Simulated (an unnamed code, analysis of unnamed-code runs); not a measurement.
# Charge state −1 of SnV (split vacancy) in C (Fd-3m), part 2 of 2

Wanted: the geometry of SnV (split vacancy) at charge −1 in C (Fd-3m), and the states that it brings. We take a cell of 64 host atoms with 2 C taken out and 1 Sn put in.

unnamed code; plane-wave PAW DFT, HSE06; relaxation and single points of a defect supercell at fixed charge in a uniform background.

So far: The structure; Relaxing the atoms, HSE06.

In doubt: the hybrid run may have settled on a false gap or state (steps 2, 3), so the values of those runs are not to be relied on; a hybrid run on one k-point (steps 2, 3), which bears on gaps, levels and energies.

### Step 2. Relaxing the atoms, HSE06 (continued)

Level of this step: plane-wave PAW DFT, HSE06; relaxation of all atoms of a defect supercell at fixed charge in a uniform background (unnamed code).

The steps of the relaxation:

```csv
step,energy less that of the first step (eV),largest force component (eV/Å)
1,0.0000,7.1240
2,-6.9421,1.4162
3,-7.6217,0.3820
4,-7.6280,0.3974
5,-7.6416,0.0289
6,-7.6416,0.0290
7,-7.6417,0.0215
8,-7.6419,0.0244
9,-7.6421,0.0423
10,-7.6422,0.0252
11,-7.6424,0.0105
12,-7.6424,0.0104
13,-7.6424,0.0032
14,-7.6424,0.0014
```

The atoms that moved most (Å, from the sites as typed, ahead of the random displacement):

```csv
atom,dx,dy,dz,length
C12,-0.088,-0.088,-0.139,0.187
C59,0.088,0.088,0.139,0.187
C41,0.136,-0.085,0.072,0.176
C22,-0.136,0.085,-0.072,0.176
C26,-0.085,0.136,0.072,0.176
C37,0.085,-0.136,-0.072,0.176
C28,-0.042,0.050,0.021,0.068
C43,0.042,-0.050,-0.021,0.068
```

The largest force component ends at 0.0014 eV/Å, within the tolerance of 0.01 eV/Å. The energy fell by 7.64 eV, counted from the randomly displaced start.

Neighbours of the ideal centre at the end:

```csv
atom,distance (Å)
Sn63,0.002
C37,2.077
C41,2.078
C22,2.079
C26,2.080
C59,2.092
C12,2.093
C57,2.680
C7,2.680
C56,2.681
C6,2.681
C33,2.684
C45,2.685
C18,2.685
C30,2.686
C43,2.691
```

Neighbours of the added atoms: Sn63: C37 2.08, C26 2.08, C22 2.08 Å.

### Step 3. Single point

This run also reports how far each state near the gap is spread, and the spin density at the nuclei.

qm1_M1.point/input.yaml

```yaml
crystal:
  checkpoint: "../qm1_M1.relax_smeared.run"
  host: checkpoint
total_charge: -1
basis:
  ecutwfc: 420
  xc_grid: 2
hamiltonian:
  xc: hse06
kpoints:
  mp_grid: { grid: [1, 1, 1] }
magnetization:
  spin_polarized: true
  initial_magnetization: 1
  spin_locking: { lock_magnetization: hard }
scf:
  occupations: { method: fermi_dirac, width: 0.01 }
  max_iter: 60
output:
  forces: true
  eigenvalues: true
  charged_corrections:
    epsilon: 5.87
    static_epsilon: 5.87
    defect_position: [0.4375, 0.4375, 0.5625]
  eigenstates: { localisation: true }
  populations: true
  efg: {}
  write_density: true
  write_potential: true
  volumetric_format: npy
checkpoint:
  read: "../qm1_M1.relax_smeared.run"
  write: "../qm1_M1.point.run"
  compress: false
  write_wavefunctions: false
  write_every: 100000
```

The run is started by

```
$ dft run input.yaml --threads 4 --pin off --max-ram 11304MiB --backend cpu --events-out ev --progress --plain --runs-dir out
```

Numbers of over 12 decimals in the logs are rounded to 6 here.

The log of the run:

```text
[...]
Warning: the atoms were moved onto the symmetric positions of the space group found under crystal.symmetry.tolerance 1.0e-5 (fractional; [...]
Warning: checkpoint.read: the run can stay near the saved state's solution: 50 site(s) moved relative to the saved geometry (max |Δs| = 4.870e-6 fractional); [...]
crystal.checkpoint: the structure is that of <dir>, a `relax` run, at its step 14: its result, under hse06 at a charge of -1 e; 63 atoms read, 0 with a starting moment; crystal.structure_sha256 for this input is
[...]
Sn: output.efg is read without spin–orbit coupling, which moves field gradients at and beside such atoms by some per cent and up to a factor of two; PAW files take it under magnetization.noncollinear and magnetization.spin_orbit
[...]
Crystal: 63 atoms, lattice volume = 359.062 Å³
Basis set: ecut = 420 eV, 7075 PW (Γ), exchange–correlation on 96×96×96 points (8 copies of the dense FFT grid, shifted against one another)
Bands: 195, of which v1, the nominal top of the filled ones, is band 132 counted from 1 (131 counted from 0)
Symmetry: 4 space group operations
[...]
k-points: 1
[...]
SCF iter   1: F=—  HF=-21542.511387 eV  |F-HF|=—  |Δ(HF+E_count)|=         —  Δρ=1.03e-2 (↑5.36e-3 ↓1.03e-2)  dr2=5.67e-1  dr2_m=6.41e-2  M=1.000 μB ∫|m|=1.133 μB  β_m=0.30  ethr=2.16e-4  ⟨swp⟩=17.0  Hψ=2530  notcnv=1
[...]
spin=Collinear: Kerker preconditioning applied to the charge; magnetization (m = ρ↑ − ρ↓) channel mixes plain (no charge-response kernel on spin).
SCF iter   2: F=—  HF=-21542.471300 eV  |F-HF|=—  |Δ(HF+E_count)|=   4.01e-2  Δρ=3.95e-3 (↑3.95e-3 ↓3.92e-3)  dr2=8.80e-2  dr2_m=9.08e-4  M=1.000 μB ∫|m|=1.120 μB  β_m=0.36  ethr=2.16e-4  ⟨swp⟩=6.0  Hψ=795  notcnv=0
[...]
SCF iter  15: F=-21542.439124 eV  HF=-21542.439124 eV  |F-HF|=3.06e-10  |Δ(HF+E_count)|=  1.71e-10  Δρ=2.74e-7 (↑1.60e-7 ↓2.74e-7)  dr2=4.63e-10  dr2_m=8.87e-11  M=1.000 μB ∫|m|=1.101 μB  ethr=1.85e-12 (applied; sched 1.00e-12)  ⟨swp⟩=3.0  Hψ=667  notcnv=0
SCF 1 converged in 15 iterations: F = -21542.439124 eV  dr2 = 4.63e-10
[...]
Frozen-core exchange: fock
[...]
SCF iter   9: F=-21551.453485 eV  HF=-21551.453485 eV  |F-HF|=3.37e-8  |Δ(HF+E_count)|=   2.94e-8  Δρ=1.68e-6 (↑1.68e-6 ↓1.52e-6)  dr2=3.95e-8  dr2_m=5.41e-9  M=1.000 μB ∫|m|=1.184 μB  ethr=9.61e-11  ⟨swp⟩=4.0  Hψ=747  notcnv=0
SCF 2 converged in 9 iterations: F = -21551.453485 eV  dr2 = 3.95e-8
[...]
hybrid outer 1: dexx = +8.237e-2 eV, tail = 8.24e-2 eV
SCF iter   1: F=—  HF=-21551.542185 eV  |F-HF|=—  |Δ(HF+E_count)|=         —  Δρ=4.66e-4 (↑4.05e-4 ↓4.66e-4)  dr2=7.11e-4  dr2_m=2.31e-4  M=1.000 μB ∫|m|=1.201 μB  β_m=0.30  ethr=2.53e-5  ⟨swp⟩=6.0  Hψ=1057  notcnv=0
[...]
SCF iter   6: F=-21551.544201 eV  HF=-21551.544201 eV  |F-HF|=2.68e-7  |Δ(HF+E_count)|=   2.25e-7  Δρ=8.75e-6 (↑8.75e-6 ↓6.63e-6)  dr2=4.03e-7  dr2_m=1.50e-7  M=1.000 μB ∫|m|=1.214 μB  ethr=6.12e-10  ⟨swp⟩=6.0  Hψ=1017  notcnv=0
SCF 3 stopped early in 6 iterations: F = -21551.544201 eV  dr2 = 4.03e-7
[...]
SCF iter   1: F=—  HF=-21551.544184 eV  |F-HF|=—  |Δ(HF+E_count)|=         —  Δρ=4.53e-6 (↑4.53e-6 ↓2.69e-6)  dr2=6.27e-8  dr2_m=2.52e-8  M=1.000 μB ∫|m|=1.214 μB  β_m=0.30  ethr=4.46e-9  ⟨swp⟩=8.0  Hψ=1088  notcnv=0
[...]
SCF iter   6: F=-21551.544184 eV  HF=-21551.544184 eV  |F-HF|=5.82e-11  |Δ(HF+E_count)|=  8.00e-11  Δρ=1.31e-7 (↑1.31e-7 ↓9.21e-8)  dr2=8.88e-11  dr2_m=2.43e-11  M=1.000 μB ∫|m|=1.214 μB  ethr=1.97e-12 (applied; sched 1.00e-12)  ⟨swp⟩=5.0  Hψ=681  notcnv=0
SCF 4 converged in 6 iterations: F = -21551.544184 eV  dr2 = 8.88e-11
[...]
Magnetization: 1.0000 μB (132.0000 up, 131.0000 down)
Absolute magnetization: 1.2231 μB (∫|ρ↑−ρ↓|, with the PAW one-centre terms)
[...]
Per-site moments (μB) at R_I (Å): [(0.00145168, 0.631085), (0.011375, 0.625259), (0.011375, 0.625259), [... 60 left out ...]
Free energy (F): -21551.544184 eV
[...]
Internal energy: -21551.544184 eV  (E = F + TS)
E sigma→0 (E₀):  -21551.544184 eV
Fermi energy:    15.854552 (↑ 17.074942, ↓ 15.854552) eV
[...]
--- Forces (eV/Å), atoms counted from 1 ---
  atom   1  C      0.00029410     0.00029410     0.00000071
  atom   2  C     -0.00021516     0.00028823     0.00000523
  [... 4 atoms left out ...]
  atom   7  C     -0.00044579    -0.00066698    -0.00025218
  [... 4 atoms left out ...]
  atom  12  C      0.00114955     0.00114955     0.00046597
  [... 9 atoms left out ...]
  atom  22  C      0.00007871    -0.00033885    -0.00135013
  [... 3 atoms left out ...]
  atom  26  C      0.00033885    -0.00007871     0.00135013
  [... 10 atoms left out ...]
  atom  37  C     -0.00033885     0.00007871    -0.00135013
  [... 3 atoms left out ...]
  atom  41  C     -0.00007871     0.00033885     0.00135013
  [... 14 atoms left out ...]
  atom  56  C      0.00044579     0.00066698     0.00025218
  atom  57  C      0.00066698     0.00044579     0.00025218
  [... 1 atom left out ...]
  atom  59  C     -0.00114955    -0.00114955    -0.00046597
  [... 3 atoms left out ...]
  atom  63  Sn     0.00000000     0.00000000     0.00000000
  max |Σ_I F_I| component: 2.41e-19 eV/Å
--- PAW observables at the nuclei: V_zz in 10²¹ V/m², potentials from the cell's mean, atoms counted from 1 ---
  [... 12 lines on atoms farther from the defect left out ...]
  atom   7  C  V_zz =    +0.361121   η = 0.5863   by run symmetry: allowed
            electrostatic potential = -419.703078 V   contact ρ = 864.049576 e/Å³   contact ρ_s (e/Å³): all electrons -0.050812, valence -0.047338
  [... 8 lines on atoms farther from the defect left out ...]
  atom  12  C  V_zz =    -2.291831   η = 0.0127   by run symmetry: allowed
[...]
atom  22  C  V_zz =    -4.368174   η = 0.0232   by run symmetry: allowed
[...]
atom  26  C  V_zz =    -4.368174   η = 0.0232   by run symmetry: allowed
[...]
atom  37  C  V_zz =    -4.368174   η = 0.0232   by run symmetry: allowed
[...]
atom  41  C  V_zz =    -4.368174   η = 0.0232   by run symmetry: allowed
[...]
atom  56  C  V_zz =    +0.361121   η = 0.5863   by run symmetry: allowed
[...]
atom  57  C  V_zz =    +0.361121   η = 0.5863   by run symmetry: allowed
[...]
atom  59  C  V_zz =    -2.291831   η = 0.0127   by run symmetry: allowed
[...]
atom  63  Sn V_zz =   +10.452951   η = 0.6138   by run symmetry: allowed
[...]
--- Charged-cell corrections in eV (Makov–Payne, q = -1.000 e, ε = 5.870) ---
[...]
E_corr1          = +0.489627  (monopole, q²α_M/2εL)
[...]
--- Band table (eV) ---
[...]
--- Löwdin populations: 63 sites ---
  site symbol       q [e]    m [muB]
     0      C      3.9944     0.0019
     1      C      3.9910     0.0169
  [... 4 atoms left out ...]
     6      C      3.9954    -0.0044
  [... 4 atoms left out ...]
    11      C      4.2405     0.2900
  [... 9 atoms left out ...]
    21      C      4.3327     0.0639
  [... 3 atoms left out ...]
    25      C      4.3327     0.0639
  [... 10 atoms left out ...]
    36      C      4.3327     0.0639
  [... 3 atoms left out ...]
    40      C      4.3327     0.0639
  [... 14 atoms left out ...]
    55      C      3.9954    -0.0044
    56      C      3.9954    -0.0044
  [... 1 atom left out ...]
    58      C      4.2405     0.2900
  [... 3 atoms left out ...]
    62     Sn     12.6115    -0.0539
  spilling = 0.003664 (of n_electrons = 263.000000)
```

Wall time 1.8 min (4 threads of Arm Neoverse V1, shared host); peak memory 1.2 GiB.

Reading the cycles: dr2 is the Hartree energy of the density residual (eV), the measure of convergence; HF is the Harris–Foulkes estimate of the energy, which meets the free energy F at convergence.

States next to the filling edge at the first k-point, on the run's own zero (eigenstates.tsv). The participation number counts the atoms that a state is spread over, of 63; bands count from 0.

```csv
spin,band,energy (eV),occupation,participation,largest share on,share
down,125,12.385,1.00,52.7,C22,0.03
down,126,12.472,1.00,52.6,C12,0.03
down,127,12.711,1.00,14.4,C22,0.12
down,128,12.958,1.00,13.5,C12,0.16
down,129,13.010,1.00,60.0,C24,0.02
down,130,15.517,1.00,12.2,C22,0.14
down,131,16.193,0.00,12.0,C12,0.18
down,132,18.844,0.00,52.8,C13,0.03
down,133,18.880,0.00,53.6,C17,0.03
down,134,18.953,0.00,47.2,C1,0.05
down,135,19.085,0.00,46.2,C1,0.04
up,126,12.318,1.00,17.2,C12,0.13
up,127,12.336,1.00,51.3,C22,0.03
up,128,12.534,1.00,14.5,C22,0.12
up,129,12.996,1.00,60.0,C24,0.02
up,130,14.963,1.00,14.4,C12,0.17
up,131,15.315,1.00,12.7,C22,0.13
up,132,18.835,0.00,52.8,C13,0.03
up,133,18.864,0.00,53.6,C17,0.03
up,134,18.943,0.00,47.2,C1,0.05
up,135,19.074,0.00,41.0,C5,0.04
up,136,19.075,0.00,46.4,C1,0.04
```

Under HSE06 at the zone centre alone, the highest filled state is spin down, spread over 12 of 63 atoms, and the lowest empty one, 0.68 eV above it, is spin down, spread over 12 of 63 atoms.

Valence electrons by atom (Löwdin), nearest atoms first, with the excess over far atoms of the same element, which can also hold differences between inequivalent host sites (the log counts sites from 0):

```csv
atom,distance from the centre (Å),electrons,excess
Sn63,0.00,12.611,-
C37,2.08,4.333,0.339
C41,2.08,4.333,0.339
C22,2.08,4.333,0.339
C26,2.08,4.333,0.339
C59,2.09,4.240,0.246
C12,2.09,4.240,0.246
C57,2.68,3.995,0.001
```

The largest moments in the atoms' spheres: C12 0.14, C59 0.14, C26 0.03, C22 0.03, C37 0.03, C41 0.03 μB.

Contact couplings A = (2/3) μ0 ge μB gN μN ρs / (2S h), for each element's most abundant magnetic isotope:

```csv
atom,isotope,distance from the centre (Å),contact spin density (e/Å³),A (MHz)
Sn63,119Sn,0.00,-3.71,921.1
C12,13C,2.09,0.474,79.0
C59,13C,2.09,0.474,79.0
C22,13C,2.08,0.0893,14.9
C26,13C,2.08,0.0893,14.9
C37,13C,2.08,0.0893,14.9
C41,13C,2.08,0.0893,14.9
C9,13C,4.43,0.0709,11.8
C62,13C,4.43,0.0709,11.8
C13,13C,3.15,-0.0596,-9.9
```

Spin density in the ac plane at fractional y = 0.438, through the centre, with atoms of C and Sn within 0.45 Å of it.

Ten even steps from '_' (-0.008 e/Å³) to '@' (0.054 e/Å³), each cell a mean:
```
::::..................................::
::::..__................................
....____................................
....____..::::................__........
........--**==::....__........____......
........==##++::..__________..::........
........::--::......________............
..........____..++**::______............
........______--@@@@--______............
........______..++++..______............
........__________....::--::............
..........________..::++##==............
..__..........__....::==++--............
....__................::::..____........
............................____........
............................__..::::....
................................::::::..
........................................
........................................
........................................
```
Columns run along a (7.1 Å), rows up along c (7.1 Å). Atoms in or near the plane, at fractional coordinates: C at (0.38, 0.12), C at (0.13, 0.87), C at (0.00, 0.00), C at (0.00, 0.50), C at (0.88, 0.12), C at (0.88, 0.62), C at (0.50, 0.00), C at (0.75, 0.25), Sn at (0.44, 0.56).

Electrostatic potential energy in the ac plane at fractional y = 0.438, through the centre, with atoms of C and Sn within 0.45 Å of it. With pseudopotentials it is smooth inside the atoms' cores, unlike the true potential.

Ten even steps from '_' (-26 eV) to '@' (15 eV), each cell a mean:
```
::++**##@@@@@@@@%%--::++**##%%@@@@@@%%--
##++..::##@@@@@@@@%%##++::::##@@@@@@@@%%
%%==__..**%%@@@@@@@@%%**..::**%%@@@@@@@@
@@##====****%%@@@@@@@@%%**++++==**@@@@@@
@@@@%%##====%%@@@@@@@@@@%%##::__==%%@@@@
@@@@@@%%####%%%%####%%@@@@%%++::++**##@@
@@@@@@@@@@@@##******++##@@@@%%##++::--##
%%@@@@@@@@@@**##@@@@##**%%@@@@%%++__::**
==##@@@@@@%%++%%@@@@%%++%%@@@@@@##++++++
__==%%@@@@%%**##@@@@##**%%@@@@@@@@%%##..
::++##%%@@@@##++++**++%%@@@@@@@@@@@@%%--
##++::==%%@@@@%%####%%%%##**%%@@@@@@@@%%
%%==__::##%%@@@@@@@@@@%%++==##%%@@@@@@@@
@@##==++++++%%@@@@@@@@%%##**====##@@@@@@
@@@@%%**::..++%%@@@@@@@@%%**..__==%%@@@@
@@@@@@##--::++####@@@@@@@@##--..++####@@
@@@@@@@@####++::--##@@@@@@@@####++::--##
%%@@@@@@@@%%++__::**%%@@@@@@@@%%++__::**
==##@@@@@@@@##++++++==##@@@@@@@@##++++++
__==%%@@@@@@@@%%##..__==%%@@@@@@@@%%##..
```
Columns run along a (7.1 Å; values clipped at the 3rd and 97th percentile), rows up along c (7.1 Å). Atoms in or near the plane, at fractional coordinates: C at (0.38, 0.12), C at (0.13, 0.87), C at (0.00, 0.00), C at (0.00, 0.50), C at (0.88, 0.12), C at (0.88, 0.62), C at (0.50, 0.00), C at (0.75, 0.25), Sn at (0.44, 0.56).

Valence density in the ac plane at fractional y = 0.438, through the centre, with atoms of C and Sn within 0.45 Å of it. It is the smooth field of the valence electrons, not physical close to the nuclei.

Ten steps, logarithmic in the rise over the least value, from '_' (0 e/Å³) to '@' (13 e/Å³), each cell a mean:
```
++++==--::____..--==++++==--::____..--==
==++++==--..____..--==++++==--::____..--
--==++++==--..____..::====++==--::____..
..--==++++==::..____..::==++++==--::____
__..--======--::..____..::==++++==--..__
____..::--==----::::......::==++++==--..
..____..::----==++**==::....::==++++==--
--..____..::--**%%%%**--..__..::==++++==
==--..____..==##@@@@##==..____..--==++++
++==--..__..--**%%%%**--::..____..--==++
++++==--....::--++++==----::..____..--==
==++++==--......::::::--====--..____..--
--==++++==::..______::--======--::____..
..--==++++==::..____..::==++++==--..____
__::--==++++==::..____..--==++++==--..__
____..--==++++==--..____..--==++++==--..
..____..--==++++==--..____..--==++++==--
--..____..--==++++==--..____..--==++++==
==--..____..--==++++==--..____..--==++++
++==--..____..--==++++==--..____..--==++
```
Columns run along a (7.1 Å), rows up along c (7.1 Å). Atoms in or near the plane, at fractional coordinates: C at (0.38, 0.12), C at (0.13, 0.87), C at (0.00, 0.00), C at (0.00, 0.50), C at (0.88, 0.12), C at (0.88, 0.62), C at (0.50, 0.00), C at (0.75, 0.25), Sn at (0.44, 0.56).

From the caveats of place-levels on the HSE06 run of this state at the zone centre alone, each cut to its opening words:

- charge −1 (1 μB): how wide its charge is, is not read beside other atoms or cores, and a band state would take no correction
- charge −1 (1 μB): its only k-point is the zone centre, where a defect's energies can be off by tenths of an eV or more
- charge −1 (1 μB): flagged: gap may close across zone
- charge −1 (1 μB): flagged: stability check not made

### Step 4. Summary of results

```
charge                                                                 : −1
total moment                                                           : 1.00 μB, locked in the input
energy gained in the first finished relaxation of this state as set up : 7.64 eV, from the start as set up
largest displacement from the places given at the start                : 0.19 Å
atoms nearest to the centre                                            : Sn 0.00, C 2.08, C 2.08, C 2.08, C 2.08, C 2.09, C 2.09 Å
highest filled state at the first k-point                              : spin down, spread over 12 of 63 atoms
lowest empty state at the first k-point                                : 0.68 eV above it, spin down, spread over 12 of 63 atoms
largest contact hyperfine coupling                                     : 921 MHz (119Sn, Sn63)
```

**Reading.** At charge −1 the cell relaxes by 7.64 eV from its start (a figure that depends in part on that start) in its first finished relaxation; after the last one (HSE06) atoms stand up to 0.19 Å from the places given at the start; at the first k-point the highest filled state is spread over 12 of 63 atoms and the lowest empty one lies 0.68 eV above it. place-levels (HSE06) holds charge −1 at 1 μB. The energy fell by 7.642 eV from the randomly displaced start; against the sites as typed, C12 ends farthest off, by 0.19 Å. Keep in mind: sampling at the zone centre alone can move energies of charged and open-shell states by tenths of an eV or more in cells of this size; the images are only 7.1 Å apart; spin–orbit coupling, which can matter with heavy atoms, is left out.

[Logs are printed without paths, hosts, clocks, repeated set-up lines and the standing remarks that a program may print on its own settings, such as how far it seeks lower states.]

[Hosts, paths, dates, database ids (printed as entryN), source tags and the programs' standing remarks are cut or masked in the printed files.]

[A defect's name tells the site on which it was built; relaxed atoms can leave that site.]

[For some hosts the program warned that the k-mesh of the response run may be too coarse for force constants and the static dielectric constant; such warnings are not shown here.]
